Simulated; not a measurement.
# GdPd3: how far a computed U hangs on its recipe, part 2 of 2

Wanted: U for Gd in GdPd3 without fitting to experiment, with its cost and its spread between recipes.

functionals named at each step; plane waves, U on orthogonalised atomic orbitals unless named otherwise, collinear spin, no spin–orbit coupling.

So far, computed U (eV): step 4 (PBE, one cell) 3.62; step 5 (PBE, q-mesh 2×2×2) 3.71.

The database entry behind the starting cell differs from later determinations by our own check (about 0.3 % short), so it need not match the best structure at ambient conditions.

## 7. PBE, shifted q-mesh 2×2×2

Level of this step: PBE with U on Gd f by linear response, ortho-atomic projectors.

A mesh of wavevectors stands for a supercell in which the shifted site is farther from its images; shifted off q = 0, it leaves out the wavevector at which all images move together.

input.yaml

```yaml
crystal:
  lattice:
    - [4.08, 0.0, 0.0]
    - [0.0, 4.08, 0.0]
    - [0.0, 0.0, 4.08]
  atoms:
    - { symbol: Gd, position: [0.0, 0.0, 0.0], spin: 7.7 }
    - { symbol: Pd, position: [0.0, 0.5, 0.5] }
    - { symbol: Pd, position: [0.5, 0.0, 0.5] }
    - { symbol: Pd, position: [0.5, 0.5, 0.0] }
magnetization:
  spin_polarized: true
kpoints:
  mp_grid: { grid: [8, 8, 8] }
hamiltonian:
  xc: pbe
  hubbard:
    sites: [{ species: Gd, l: f, u_eff: linear-response }]
    projectors: ortho-atomic
    lr: { qmesh: [2, 2, 2], qmesh_shift: [0.5, 0.5, 0.5] }
scf:
  occupations: { method: fermi_dirac, width: 0.1 }
output:
  eigenvalues: true
```

Started as:

```
$ dft run input.yaml --threads 4 --pin off --max-ram 8192MiB --backend cpu --events-out ev --progress --plain --runs-dir out
```

Numbers of over 12 decimals in the logs are rounded to 6 here.

What it wrote:

```text
[...]
LR-U cycle 1: input U_eff = [0.000] eV
Crystal: 4 atoms, lattice volume = 67.917 Å³
Basis set: ecut = 420 eV, 1357 PW (Γ)
Bands: 48, of which v1, the nominal top of the filled ones, is band 36 counted from 1 (35 counted from 0)
Symmetry: 48 space group operations
[...]
k-points: 35 of 512
[...]
Starting moments: Σ|m| = 7.7 μB on 1 of 4 sites
[...]
k-point 1 ↑: bands = [... 32 lower, 16.6252, 17.7724, 17.8803, 18.2789, 18.5428, 18.5428, 18.8377, 21.2924, ... 8 higher]
  k-point 2 ↑: bands = [... 32 lower, 16.8055, 17.5347, 17.8663, 17.8663, 17.8875, 18.0329, 18.8385, 19.7281, ... 8 higher]
  k-point 34 ↓: bands = [... 32 lower, 21.2827, 21.2827, 21.2827, 21.7666, 21.7666, 21.7666, 21.9361, 21.9361, ... 8 higher]
Occupation matrices written to <dir>
[key lines of the parts left out:]
SCF converged after 20 iterations
Magnetization: 7.0574 μB (39.5287 up, 32.4713 down)
Free energy (F): -30253.898539 eV
Fermi energy:    18.890624 eV
```

Run time: 74 s. Hardware: 4 threads of Arm Neoverse V1, shared host; peak memory 1.4 GiB.

Site by site:

```tsv
site	electrons	χ₀ (1/eV)	χ (1/eV)	U (eV)
Gd1	7.148	-0.08975	-0.06731	3.71
```

For Gd1 the on-site elements alone give 1/χ₀ − 1/χ = 3.71 eV, the inverses of the full matrices 3.71 eV, and the program reports 3.71 eV. The state, moments and gap printed next belong to the closing SCF at this U.

This step gave:

```yaml
magnetization: 7.057 μB
final_state: ferromagnetic
largest_moment: 7.002 μB
```

U on Gd is 3.71 eV here against 3.71 eV (+0.0 %) in the run that differs in the way the response is sampled alone (PBE, q-mesh 2×2×2), at 0.69 times its CPU time. Only one of the two values carries the program's interpolation, which is part of the difference.

## 8. PBE, one cell, self-consistent

The one-shot value comes from a state without U, which may be far from the corrected one. Cycling feeds each U back until it stands.

input.yaml, the sections that differ from step 7:

```yaml
kpoints:
  mp_grid: { grid: [7, 7, 7] }
hamiltonian:
  xc: pbe
  hubbard:
    sites: [{ species: Gd, l: f, u_eff: self-consistent }]
    projectors: ortho-atomic
    lr: { max_cycles: 12 }
# crystal, magnetization, scf, output: as in step 7
```

What it wrote:

```text
[...]
LR-U cycle 1: input U_eff = [0.000] eV
Crystal: 4 atoms, lattice volume = 67.917 Å³
Basis set: ecut = 420 eV, 1357 PW (Γ)
Bands: 48, of which v1, the nominal top of the filled ones, is band 36 counted from 1 (35 counted from 0)
Symmetry: 48 space group operations
[...]
k-points: 20 of 343
[...]
Starting moments: Σ|m| = 7.7 μB on 1 of 4 sites
[...]
k-point 1 ↑: bands = [... 32 lower, 16.6488, 17.7450, 17.8848, 18.2508, 18.4619, 18.4619, 18.8385, 21.0787, ... 8 higher]
  k-point 2 ↑: bands = [... 32 lower, 16.8623, 17.4535, 17.6572, 17.6572, 17.8306, 17.9997, 18.8394, 19.2849, ... 8 higher]
  k-point 19 ↓: bands = [... 32 lower, 20.7912, 21.1578, 21.1578, 21.4903, 21.4948, 21.4948, 21.5720, 21.6770, ... 8 higher]
Occupation matrices written to <dir>
[key lines of the parts left out:]
SCF converged after 17 iterations
Magnetization: 7.0677 μB (39.5338 up, 32.4662 down)
Free energy (F): -30253.941063 eV
Fermi energy:    18.991343 eV
```

Wall time 53 s (4 threads); peak memory 0.52 GiB.

U by cycle:

```tsv
cycle	U put in (eV)	largest change (eV)
1	0	3.6
2	3.62	1.3
3	2.31	0.48
4	2.79	0.17
5	2.62	0.063
6	2.69	0.024
7	2.66	0.0088
```

Bare and screened response, and U:

```tsv
site	electrons	χ₀ (1/eV)	χ (1/eV)	U (eV)
Gd1	7.085	-0.03925	-0.03552	2.67
```

For Gd1 the on-site elements alone give 1/χ₀ − 1/χ = 2.67 eV, the inverses of the full matrices 2.67 eV, and the program reports 2.67 eV. The state, moments and gap printed next belong to the closing SCF at this U.

This step gave:

```
magnetization  : 7.068 μB
final state    : ferromagnetic
largest moment : 6.99 μB
```

U on Gd is 2.67 eV here against 3.62 eV (-26 %) in the run that differs in self-consistency alone (PBE, one cell), at 3.3 times its CPU time. Both come from one cell, whose images are shifted too.

## 9. PBE, q-mesh 2×2×2, atomic projectors

The orbitals on which electrons are counted define U, so another set of projectors gives another number.

input.yaml, the sections that differ from step 8:

```yaml
kpoints:
  mp_grid: { grid: [8, 8, 8] }
hamiltonian:
  xc: pbe
  hubbard:
    sites: [{ species: Gd, l: f, u_eff: linear-response }]
    projectors: atomic
    lr: { qmesh: [2, 2, 2] }
# crystal, magnetization, scf, output: as in step 8
```

What it wrote:

```text
[...]
LR-U cycle 1: input U_eff = [0.000] eV
Crystal: 4 atoms, lattice volume = 67.917 Å³
Basis set: ecut = 420 eV, 1357 PW (Γ)
Bands: 48, of which v1, the nominal top of the filled ones, is band 36 counted from 1 (35 counted from 0)
Symmetry: 48 space group operations
[...]
k-points: 35 of 512
[...]
Starting moments: Σ|m| = 7.7 μB on 1 of 4 sites
[...]
k-point 1 ↑: bands = [... 32 lower, 16.6254, 17.7717, 17.8800, 18.2783, 18.5424, 18.5424, 18.8369, 21.2929, ... 8 higher]
  k-point 2 ↑: bands = [... 32 lower, 16.8074, 17.5343, 17.8668, 17.8668, 17.8892, 18.0321, 18.8376, 19.7287, ... 8 higher]
  k-point 34 ↓: bands = [... 32 lower, 21.2221, 21.2221, 21.2221, 21.7264, 21.7264, 21.7264, 21.7667, 21.7667, ... 8 higher]
Occupation matrices written to <dir>
[key lines of the parts left out:]
SCF converged after 17 iterations
Magnetization: 7.0566 μB (39.5283 up, 32.4717 down)
Free energy (F): -30253.892733 eV
Fermi energy:    18.890397 eV
```

Wall time 1.8 min (4 threads); peak memory 1.1 GiB.

The response of each shell:

```tsv
site	electrons	χ₀ (1/eV)	χ (1/eV)	U (eV)
Gd1	7.178	-0.1006	-0.07561	3.29
```

For Gd1 the on-site elements alone give 1/χ₀ − 1/χ = 3.29 eV, the inverses of the full matrices 3.29 eV, and the program reports 3.29 eV. The state, moments and gap printed next belong to the closing SCF at this U.

Numbers from this step:

```yaml
magnetization: 7.057 μB
final_state: ferromagnetic
largest_moment: 7 μB
```

U on Gd is 3.29 eV here against 3.71 eV (-11 %) in the run that differs in the projectors alone (PBE, q-mesh 2×2×2), at 1.0 times its CPU time.

## 10. PBE, supercell ×2

An explicit supercell repeats the cell in place of a mesh of wavevectors.

input.yaml, as its differences from that of step 9:

```diff
@@ -18,4 +18,4 @@
     sites: [{ species: Gd, l: f, u_eff: linear-response }]
-    projectors: atomic
-    lr: { qmesh: [2, 2, 2] }
+    projectors: ortho-atomic
+    lr_supercell: 2
 scf:
```

What it wrote:

```text
[...]
LR-U cycle 1: input U_eff = [0.000] eV
Crystal: 4 atoms, lattice volume = 67.917 Å³
Basis set: ecut = 420 eV, 1357 PW (Γ)
Bands: 48, of which v1, the nominal top of the filled ones, is band 36 counted from 1 (35 counted from 0)
Symmetry: 48 space group operations
[...]
k-points: 35 of 512
[...]
Starting moments: Σ|m| = 7.7 μB on 1 of 4 sites
[...]
k-point 1 ↑: bands = [... 32 lower, 16.6253, 17.7725, 17.8804, 18.2789, 18.5428, 18.5428, 18.8378, 21.2924, ... 8 higher]
  k-point 2 ↑: bands = [... 32 lower, 16.8056, 17.5347, 17.8663, 17.8663, 17.8876, 18.0329, 18.8385, 19.7281, ... 8 higher]
  k-point 34 ↓: bands = [... 32 lower, 21.2832, 21.2832, 21.2832, 21.7666, 21.7666, 21.7666, 21.9382, 21.9382, ... 8 higher]
Occupation matrices written to <dir>
[key lines of the parts left out:]
SCF converged after 20 iterations
Magnetization: 7.0574 μB (39.5287 up, 32.4713 down)
Free energy (F): -30253.898350 eV
Fermi energy:    18.890645 eV
```

Run time: 14 min. Hardware: 4 threads; peak memory 7 GiB.

The result:

```tsv
site	electrons	U (eV)
Gd1	7.148	3.72
```

This step gave:

| Property | Result |
| --- | --- |
| magnetization | 7.057 μB |
| final state | ferromagnetic |
| largest moment | 7.002 μB |

U on Gd is 3.72 eV here against 3.71 eV (+0.1 %) in the run that differs in the way the response is sampled alone (PBE, shifted q-mesh 2×2×2), at 12 times its CPU time. Only one of the two values carries the program's interpolation, which is part of the difference.

## 11. PBE, q-mesh 2×2×2, self-consistent

The one-shot value comes from a state without U, which may be far from the corrected one. Cycling feeds each U back until it stands.

input.yaml, as its differences from that of step 10:

```diff
@@ -17,5 +17,5 @@
   hubbard:
-    sites: [{ species: Gd, l: f, u_eff: linear-response }]
+    sites: [{ species: Gd, l: f, u_eff: self-consistent }]
     projectors: ortho-atomic
-    lr_supercell: 2
+    lr: { qmesh: [2, 2, 2], max_cycles: 10 }
 scf:
```

What it wrote:

```text
[...]
LR-U cycle 1: input U_eff = [0.000] eV
Crystal: 4 atoms, lattice volume = 67.917 Å³
Basis set: ecut = 420 eV, 1357 PW (Γ)
Bands: 48, of which v1, the nominal top of the filled ones, is band 36 counted from 1 (35 counted from 0)
Symmetry: 48 space group operations
[...]
k-points: 35 of 512
[...]
Starting moments: Σ|m| = 7.7 μB on 1 of 4 sites
[...]
k-point 1 ↑: bands = [... 32 lower, 16.6195, 17.7642, 17.8724, 18.2700, 18.5344, 18.5344, 18.8285, 21.2933, ... 8 higher]
  k-point 2 ↑: bands = [... 32 lower, 16.8016, 17.5271, 17.8596, 17.8596, 17.8817, 18.0242, 18.8292, 19.7276, ... 8 higher]
  k-point 34 ↓: bands = [... 32 lower, 21.1352, 21.1352, 21.1352, 21.5285, 21.5285, 21.5285, 21.7665, 21.7665, ... 8 higher]
Occupation matrices written to <dir>
[key lines of the parts left out:]
SCF converged after 18 iterations
Magnetization: 7.0542 μB (39.5271 up, 32.4729 down)
Free energy (F): -30253.939446 eV
Fermi energy:    18.885626 eV
```

The job ended after 11 min (4 threads; peak memory 1.2 GiB; 41 min of CPU time).

U by cycle:

```tsv
cycle	U put in (eV)	largest change (eV)
1	0	3.7
2	3.71	1.3
3	2.41	0.48
4	2.88	0.17
5	2.71	0.064
6	2.77	0.023
7	2.75	0.0085
```

Bare and screened response, and U:

```tsv
site	electrons	χ₀ (1/eV)	χ (1/eV)	U (eV)
Gd1	7.084	-0.03866	-0.03494	2.76
```

For Gd1 the on-site elements alone give 1/χ₀ − 1/χ = 2.76 eV, the inverses of the full matrices 2.76 eV, and the program reports 2.76 eV. The state, moments and gap printed next belong to the closing SCF at this U.

Read from the output:

- magnetization: 7.054 μB
- final state: ferromagnetic
- largest moment: 6.988 μB

U on Gd is 2.76 eV here against 3.71 eV (-26 %) in the run that differs in self-consistency alone (PBE, q-mesh 2×2×2), at 5.9 times its CPU time.

## 12. All values together

```tsv
run	k-mesh	state of the response	U(Gd) (eV)	largest moment at that U (μB)	CPU time
PBE	10×10×10	-	0	6.93	36 s
PBE, one cell	7×7×7	chosen order	3.62	7.00	61 s
PBE, q-mesh 2×2×2	8×8×8	chosen order	3.71	7.00	7 min
PBE, shifted q-mesh 2×2×2	8×8×8	chosen order	3.71	7.00	4.8 min
PBE, one cell, self-consistent	7×7×7	chosen order	2.67	6.99	3.3 min
PBE, q-mesh 2×2×2, atomic projectors	8×8×8	chosen order	3.29	7.00	7 min
PBE, supercell ×2	8×8×8	chosen order	3.72	7.00	55 min
PBE, q-mesh 2×2×2, self-consistent	8×8×8	chosen order	2.76	6.99	41 min
```

## 13. Summary of results

| Item | Value |
| --- | --- |
| U(Gd), one-shot value on the finest mesh | 3.71 eV |
| U(Gd), self-consistent (q-mesh 2×2×2) | 2.76 eV |
| range of U(Gd) over these recipes | 2.67 to 3.72 eV |

Linear response puts U for Gd in GdPd3 at 3.7 eV (PBE, shifted q-mesh 2×2×2), and the recipes tried spread from 2.7 to 3.7 eV. The cheapest one-shot value (PBE, one cell) is 3.62 eV and that on the finest mesh (PBE, shifted q-mesh 2×2×2) 3.71 eV, -3 % apart, at 4.8 times the CPU time. Iterating U to self-consistency took 7 cycles and ends at 2.76 eV, against 3.71 eV in one shot on the same sampling. The magnetic states on which the responses were measured: chosen order; 3 starts finished among the 3 run to choose the order.

1 further run of the session is left out of this account and of its counts and ranges: runs hit by known faults of a program or its files, repeats, responses too ill-conditioned to give a U, cells squeezed past sense, harmless faults, or fits whose shells could not be counted again from the structure.

[Logs and program files are shortened in this print: banners, set-up blocks, solver, clock and traceback lines can be left out without a mark of their own.]

[Logs are printed without paths, hosts, clocks, repeated set-up lines and the standing remarks that a program may print on its own settings, such as how far it seeks lower states.]

[Hosts, paths, dates, database ids (printed as entryN), source tags and the programs' standing remarks are cut or masked in the printed files.]

[Where a cell is said to come from a database of computed structures, the database is the Materials Project.]
